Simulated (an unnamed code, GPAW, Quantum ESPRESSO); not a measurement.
# Angle-resolved view of bilayer P, part 2 of 9

Wanted: the bands by layer, the work function or ionisation potential, and valence spectra of bilayer P.

unnamed code, Quantum ESPRESSO 7.5 and GPAW 26.7.0; DFT, LDA, plane-wave PAW, default files, scalar-relativistic (the session's first sound run).

So far, work function, upper face (eV): step 3 (relaxing the atoms) 4.73.

**4. Layer-resolved bands, DOS and potential**

The main run: bands along the zone's path, each state's share in the top and middle regions, the DOS and the planar potential.

Input file input.yaml:

```yaml
crystal:
  lattice:
    - [4.3793, 0.0, 0.0]
    - [0.0, 3.3164, 0.0]
    - [0.0, 0.0, 22.37276816]
  atoms:
    - { symbol: P, position: [0.4179419875, 0.5, 0.6541288382] }
    - { symbol: P, position: [0.0820580125, 0.0, 0.6541288382] }
    - { symbol: P, position: [0.9192638791, 0.0, 0.5599472558] }
    - { symbol: P, position: [0.5807361209, 0.5, 0.5599472558] }
    - { symbol: P, position: [0.4192638791, 0.0, 0.4400527442] }
    - { symbol: P, position: [0.0807361209, 0.5, 0.4400527442] }
    - { symbol: P, position: [0.9179419875, 0.5, 0.3458711618] }
    - { symbol: P, position: [0.5820580125, 0.0, 0.3458711618] }
kpoints:
  mp_grid: { grid: [6, 8, 1] }
scf:
  occupations: { method: fermi_dirac, width: 0.02 }
  n_extra_bands: 10
hamiltonian:
  xc: lda
  pseudopotentials: { kind: paw }
output:
  forces: true
  write_potential: true
  volumetric_format: []
  efg: { contact_densities: true }
  dos:
    projected: true
    de: 0.05
    e_range: [-30, 12]
    method: { smearing: { sigma: 0.12, scheme: gaussian } }
  eigenstates:
    kpoints:
      - [0.5, 0.0, 0.0]
      - [0.45, 0.0, 0.0]
      - [0.4, 0.0, 0.0]
      - [0.35, 0.0, 0.0]
      - [0.3, 0.0, 0.0]
      - [0.25, 0.0, 0.0]
      # [... 40 more points ...]
      - [0.5, 0.07142857, 0.0]
      - [0.5, 0.03571429, 0.0]
    e_range: [-8.0, 6.0]
    unfold:
      supercell_matrix: [[1, 0, 0], [0, 1, 0], [0, 0, 1]]
      layers:
        axis: 3
        edges: [0.167082, 0.418971, 0.572999, 0.573099, 0.832917]
```

Run with:

```bash
> dft run input.yaml --threads 4 --pin off --max-ram 12288MiB --backend cpu --events-out ev --progress --plain --runs-dir out
```

Numbers of over 12 decimals in the logs are rounded to 6 here.

Log:

```text
[...]
Crystal: 8 atoms, lattice volume = 324.931 Å³
Basis set: ecut = 420 eV, 6403 PW (Γ)
Bands: 30, of which v1, the nominal top of the filled ones, is band 20 counted from 1 (19 counted from 0)
Symmetry: 8 space group operations
[...]
k-points: 20 of 48
[...]
SCF iter   1: F=—  HF=-5807.220767 eV  |F-HF|=—  |Δ(HF+E_count)|=         —  Δρ=3.08e-3  dr2=5.98e-2  ethr=1.77e-3  ⟨swp⟩=10.2  Hψ=4291  notcnv=0  defer=3
[...]
SCF iter   7: F=-5807.215965 eV  HF=-5807.215965 eV  |F-HF|=2.64e-9  |Δ(HF+E_count)|=   3.58e-8  Δρ=2.47e-6  dr2=2.44e-8  ethr=2.50e-10  ⟨swp⟩=19.6  Hψ=5953  notcnv=0
SCF 1 converged in 7 iterations: F = -5807.215965 eV  dr2 = 2.44e-8
[...]
SCF converged after 7 iterations
Free energy (F): -5807.215965 eV
[...]
Internal energy: -5807.214033 eV  (E = F + TS)
E sigma→0 (E₀):  -5807.214999 eV
Entropy (-TS):   -0.001933 eV (-0.242 meV/atom)
Fermi energy:    1.096158 eV
[...]
--- Forces (eV/Å), atoms counted from 1 ---
  atom   1  P      0.00512036     0.00000000     0.13121171
  atom   2  P     -0.00512036     0.00000000     0.13121171
  atom   3  P     -0.01020310     0.00000000     0.04316856
  atom   4  P      0.01020310     0.00000000     0.04316856
  atom   5  P     -0.01020310     0.00000000    -0.04316856
  atom   6  P      0.01020310     0.00000000    -0.04316856
  atom   7  P      0.00512036     0.00000000    -0.13121171
  atom   8  P     -0.00512036     0.00000000    -0.13121171
  max |Σ_I F_I| component: 2.78e-17 eV/Å
[...]
atom   1  P  V_zz =    -8.011451   η = 0.0215   by run symmetry: allowed
            electrostatic potential = -1486.362591 V   contact ρ = 15886.503210 e/Å³
  atom   2  P  V_zz =    -8.011451   η = 0.0215   by run symmetry: allowed
            electrostatic potential = -1486.362591 V   contact ρ = 15886.503210 e/Å³
  atom   3  P  V_zz =    -6.896858   η = 0.0001   by run symmetry: allowed
            electrostatic potential = -1486.266477 V   contact ρ = 15886.990833 e/Å³
  atom   4  P  V_zz =    -6.896858   η = 0.0001   by run symmetry: allowed
            electrostatic potential = -1486.266477 V   contact ρ = 15886.990833 e/Å³
  atom   5  P  V_zz =    -6.896858   η = 0.0001   by run symmetry: allowed
            electrostatic potential = -1486.266477 V   contact ρ = 15886.990833 e/Å³
  atom   6  P  V_zz =    -6.896858   η = 0.0001   by run symmetry: allowed
            electrostatic potential = -1486.266477 V   contact ρ = 15886.990833 e/Å³
  atom   7  P  V_zz =    -8.011451   η = 0.0215   by run symmetry: allowed
            electrostatic potential = -1486.362591 V   contact ρ = 15886.503210 e/Å³
  atom   8  P  V_zz =    -8.011451   η = 0.0215   by run symmetry: allowed
            electrostatic potential = -1486.362591 V   contact ρ = 15886.503210 e/Å³
--- Band table (eV; the first three rows and the last of 20) ---
  k-point 0: bands = [... 16 lower, -1.2438, -1.1308, -0.1963, 1.1667, 1.4209, 1.4911, 1.9700, 1.9753, ... 6 higher]
  k-point 1: bands = [... 16 lower, -1.5951, -1.0172, -0.0709, 0.9517, 1.5711, 1.9918, 2.8043, 2.9264, ... 6 higher]
  k-point 2: bands = [... 16 lower, -1.4716, -0.8736, -0.2357, 0.0809, 1.1263, 1.6038, 2.2588, 2.8028, ... 6 higher]
  k-point 19: bands = [... 16 lower, -0.9915, -0.9915, -0.9915, -0.9915, 3.0266, 3.0266, 3.0266, 3.0266, ... 6 higher]
```

Wall time 7.1 s (4 threads of Intel Xeon 6975P-C (Granite Rapids), shared host); peak memory 0.78 GiB.

Numbers from this step:

```
free energy                                    : -5807.2160 eV
energy at zero smearing                        : -5807.2150 eV
smearing term TS                               : 0.001933 eV
Fermi energy                                   : 1.096 eV
share of occupied states in no projected shell : 0.0168 of the occupied states in the window
DOS at the Fermi level                         : 0.9166 states/eV/cell
work function, upper face                      : 4.592 eV
work function, lower face                      : 4.592 eV
```

A(k,E), total over k along the path and E. Zero: Fermi level.

Ten even steps from '_' (0.05 eV⁻¹) to '@' (5.61 eV⁻¹), each cell a mean:
```
********==--==**==..--==**==....==++++++----==::--++++******
::::====++====--++::::**====::::++--**%%%%##======++##%%++::
##**++##**--::----==--==**==++**--::++::....::::......--####
==++**++++++++++----::..--##@@##--**--__________________..--
__....::--++**==------::--**%%%%%%==________________________
________..::----::..::----::....::__________________________
__..::..::........::......__________________________________
::--====::........::--..____________________________..::::::
++::::==--::::::..::::==..________..........::::----++####**
==--::..==--::..::::::--==::....::==++++****==------==::::==
::--::==++**++==::::::--==++==++**++++++++++==::..==::......
++****++----++**--::::--==**####--::....__..::==++========++
@@##++::........==--::::::++%%##::..__________..==--....--@@
--**%%++::........::::--==++==++##--..________----......**==
::::==****++==--....------::....--**==..____::--======**++::
--....--==++++**++----::..........--====::::====::..::##++==
..::....--==--==##++::..::------::..==++****==::____--==..__
____..::::--====++**++====**######++==****##==..__::++______
__________..::::--**++**++--....--++++++##**====--++::______
________..::::..::--++::..________..::--::--==--==--________
______..----::::::..::::____________________::==--..________
______::..____________::____________________________________
```
Columns: k along the path (Å⁻¹) from 0 to 3.33; rows upwards: E (eV) from -7.7 to 2.50.

A(k,E), top over k along the path and E. Zero: Fermi level.

Ten even steps from '_' (0.02 eV⁻¹) to '@' (1.89 eV⁻¹), each cell a mean:
```
++++++**==----**==..--==**==....==++++++----==::--**++****++
::::====++====--**::::**==--::::++::**@@%%##======++**##==::
##**++##**--::----==--==**==++**--::**::....::::......::**##
--++**++++++++++----::..--##%%**--**--__________________..--
__....::--==++==------::--**%%%%%%==________________________
________..::----::..::::--::....::__________________________
__..::............::......__________________________________
::------..........::::..____________________________..::::::
++::::==::::::::..::::--..________............::----==##%%**
++--::..==--::....::::--==::....::====++++++==--::--==----++
::==::--==++++--::::::--==++====**++========--::..==::....::
++****++----==++--::::--==**%%##--::....____::==========++++
@@##++::........----::::::==##**::..__________..==--....--@@
--**%%++::........::::--==++==++##--..________----......**==
::::--****++==--..::--==--::....--++==..____::--======**++::
--....--==++++**++----::..........--====::::==--....::##====
........--======##++::..::------::..--++##**==..____==--..__
____..::::--====++**++====**##%%##++==****##==..__::++______
__________..::::--++++**++--....--++++++****======++::______
__________::::....--++::..________..::::::::----==--________
______..--::::::::..::::____________________::----__________
______::..____________::____________________________________
```
Columns: k along the path (Å⁻¹) from 0 to 3.33; rows upwards: E (eV) from -7.7 to 2.50.

A(k,E), middle over k along the path and E. Zero: Fermi level.

Ten even steps from '0' (0.02 eV⁻¹) to '9' (2.05 eV⁻¹), each cell a mean:
```
776643463134641035452332344577
233354435226442253677643457853
764653223334645642511121112388
567544453321379835200000000024
112345643432268873000000000001
001013432123321110000000000000
012121111211100000000000000000
234421111231000000000000001222
522432221224100001111122345775
322153222334421134556643334223
232457643223454565555542142111
556534563223466532111124544444
964211114322258721000001431138
367421111323455673100003311164
233664421133321136410023444652
311245564222111113442234212654
121134347521233321346542003410
001234556654456675576741025100
000001234756521125669743353000
000012222362100001233343440000
000133222132000000000024410000
000220000003000000000000000000
```
Columns: k along the path (Å⁻¹) from 0 to 3.33; rows upwards: E (eV) from -7.7 to 2.50.

Peaks of A(k,E) at the labelled points: for each region the eleven nearest the zero at most, each over 6 % of that point's highest, and the highest may be left out; weight and spread sum the levels within three half widths or 0.3 eV, so near peaks share levels. Peaks of the spectral function, the first 40 of 73 rows:

```
point  weight on  E (eV)  A (1/eV)  weight near the peak  rms spread of levels (eV)
    X      total    -4.6     3.419                     2                          0
    X      total   -3.34      6.96                     6                      0.189
    X      total      -3     4.838                     6                      0.189
    X      total   -1.74      4.11                     4                      0.195
    X      total   -1.38     4.059                     4                      0.195
    X      total    1.28     5.815                     4                      0.076
    X      total     2.4     4.391                     6                      0.226
    X        top    -4.6      1.09                 0.636                          0
    X        top   -3.32     2.326                 2.017                      0.185
    X        top      -3     1.688                 2.017                      0.185
    X        top   -1.74     1.558                 1.435                      0.194
    X        top   -1.38     1.363                 1.435                      0.194
    X        top    1.32     1.817                 1.222                      0.072
    X        top    2.42     1.264                 1.949                      0.213
    X     middle    -4.6     1.284                 0.753                          0
    X     middle   -3.36      2.54                   2.1                      0.192
    X     middle   -1.72     1.095                  1.23                      0.189
    X     middle   -1.38     1.441                  1.23                      0.189
    X     middle    1.22     2.472                 1.636                      0.067
    X     middle     2.4     1.986                  2.24                      0.239
    Γ      total   -4.72     3.262                     4                      0.284
    Γ      total   -4.42     3.242                     4                      0.284
    Γ      total    -2.7     3.729                     4                       0.23
    Γ      total    -2.3     3.703                     4                       0.23
    Γ      total    -1.3     1.944                     1                          0
    Γ      total    0.36     4.174                     5                      0.319
    Γ      total    0.86     3.917                     4                       0.26
    Γ      total       2     2.715                     3                      0.329
    Γ        top   -4.88     1.091                 1.014                      0.217
    Γ        top    -4.4     1.059                 1.382                      0.295
    Γ        top   -2.72     1.211                 1.225                      0.229
    Γ        top   -2.32     1.079                 1.225                      0.229
    Γ        top    -1.3     0.664                 0.349                          0
    Γ        top    0.34     1.319                 1.632                       0.32
    Γ        top    0.86     1.364                 1.339                      0.261
    Γ        top    1.82     0.916                 0.654                      0.132
    Γ     middle   -5.56     1.496                 0.842                      0.011
    Γ     middle   -4.68     1.173                 1.325                      0.256
    Γ     middle   -4.42     1.216                 1.325                      0.256
    Γ     middle    -2.7     1.377                 1.627                      0.228
```

The DOS has structure finer than the step of the table below, so its rows give means over 1 eV, whole bins alone (the curve runs from -17.8 to 2.27 eV). Peaks (eV: height): total -5.8: 5.49, -4.2: 7.15, -3.6: 5.31, -2.4: 5.02, -1.6: 5.68, 1.0: 5.25, 2.2: 9.24; P 3p -5.8: 4.94, -5.4: 4.34, -4.2: 6.17, -3.6: 4.70, -2.8: 4.10, -1.6: 4.71, 2.2: 6.53; P 3s -15.1: 1.48, -14.4: 1.69, -13.8: 2.06, -13.1: 2.81, -10.4: 2.56, -9.9: 2.32, -8.8: 1.36.

Table of DOS by E, zero at the Fermi level; means over each step; values in states/eV/cell:

```
E (eV)  total   P 3p   P 3s
   -17      0      0      0
   -16  0.603  0.104  0.497
   -15   1.62  0.423   1.19
   -14   2.08  0.601   1.47
   -13   2.83  0.781   2.03
   -12  0.954  0.285  0.663
   -11  0.976  0.392  0.575
   -10   3.42   1.40   1.99
    -9   1.57  0.711  0.840
    -8  0.751  0.373  0.369
    -7   2.16   1.70  0.431
    -6   4.24   3.78  0.392
    -5   3.54   2.91  0.570
    -4   4.86   4.22  0.526
    -3   3.83   3.29  0.420
    -2   4.59   3.77  0.682
    -1   1.85   1.53  0.256
     0  0.852  0.650  0.105
     1   3.96   2.77  0.624
```

This run's widths, added to any smearing of the DOS itself: Gaussian 0.1 eV, Lorentzian 0.05 eV. Table of intensity by binding energy, zero at the Fermi level; values in % of the maximum within 13 eV:

```
binding energy (eV)  21.2 eV  150 eV  600 eV  1486.7 eV  9251.7 eV
                 -1    0.211   0.222   0.232      0.189      0.121
                  0     5.92    5.81    5.76       4.31       2.27
                  1     20.8    21.0    21.6       17.1       10.2
                  2     58.6    60.7    62.8       50.5       31.7
                  3     48.5    48.8    48.7       37.3       21.0
                  4     71.4    71.3    71.1       54.3       30.2
                  5     48.7    50.7    53.0       43.2       27.7
                  6     65.7    62.9    60.1       42.6       19.3
                  7     36.7    37.7    39.3       31.6       19.7
                  8     10.6    15.8    21.6       23.1       21.8
                  9     15.1    25.4    36.6       40.8       40.1
                 10     30.7    54.1    80.1       90.6       90.5
                 11     4.67    9.07    13.6       15.5       15.6
                 12        -    17.1    27.1       32.1       33.4
                 13        -    47.9    76.6       91.1       95.1
                 14        -    32.8    52.2       61.9       64.4
                 15        -    26.3    42.5       50.9       53.4
                 16        -    7.57    13.3       16.6       18.0
                 17        -   0.197   0.309      0.364      0.377
```

Maxima picked by a test of local sharpness, so broad peaks and shoulders can be missing; peaks within 0.45 eV of a curve's cut are left out. Valence peaks, by row, the first 40 of 70 rows:

```
photon energy (eV)  binding energy (eV)  height (% of the maximum within 13 eV)  main shell  its share (%)
              21.2                10.45                                    33.5        P 3p          78.36
              21.2                 9.95                                    31.6        P 3p          77.99
              21.2                  9.7                                   31.59        P 3p          79.31
              21.2                 8.85                                   22.49        P 3p          81.79
              21.2                    7                                   37.81        P 3p          96.73
              21.2                  5.8                                   81.66        P 3p          98.03
              21.2                 5.45                                   72.07        P 3p           96.6
              21.2                  4.9                                   56.36        P 3p          96.31
              21.2                 4.65                                   49.73        P 3p          96.29
              21.2                  4.2                                     100        P 3p          97.54
              21.2                 3.65                                    79.1        P 3p          98.07
              21.2                  2.8                                   68.45        P 3p          97.98
              21.2                 2.45                                   69.81        P 3p          96.61
              21.2                  1.7                                   79.65        P 3p          96.69
               150                 13.8                                   42.59        P 3s          72.45
               150                13.15                                   57.51        P 3s             72
               150                 12.8                                   47.69        P 3s          72.65
               150                10.45                                   59.61        P 3s          60.37
               150                  9.9                                   56.77        P 3s          61.52
               150                  5.8                                   79.73        P 3p          89.97
               150                 5.45                                   74.59        P 3p          83.65
               150                  4.9                                   59.08        P 3p          82.66
               150                 4.65                                   52.37        P 3p          82.62
               150                  4.2                                     100        P 3p          87.88
               150                 3.65                                    77.4        P 3p          90.31
               150                 2.75                                    67.6        P 3p          89.17
               150                 2.45                                   72.65        P 3p          83.84
               150                 1.75                                   82.25        P 3p          84.04
               600                14.45                                   55.86        P 3s          84.47
               600                 13.8                                   68.12        P 3s          84.83
               600                13.15                                   92.04        P 3s          84.56
               600                 12.8                                    76.5        P 3s          84.98
               600                10.45                                   88.27        P 3s          76.39
               600                  9.9                                   85.05        P 3s          77.36
               600                 5.75                                    79.1        P 3p          78.52
               600                 5.45                                    77.9        P 3p          70.82
               600                 4.85                                   62.43        P 3p          68.25
               600                  4.2                                     100        P 3p          77.19
               600                  3.7                                   75.66        P 3p          80.83
               600                 2.75                                   66.37        P 3p          79.54
```

(Continued in part 3 of 9.)

[Logs are printed without paths, hosts, clocks, repeated set-up lines and the standing remarks that a program may print on its own settings, such as how far it seeks lower states.]

[Hosts, paths, dates, database ids (printed as entryN), source tags and the programs' standing remarks are cut or masked in the printed files.]

[Maps of the electrostatic potential energy from the unnamed code leave out the sawtooth potential of an applied field or a dipole correction, so their vacuum need not be flat; work functions include it.]
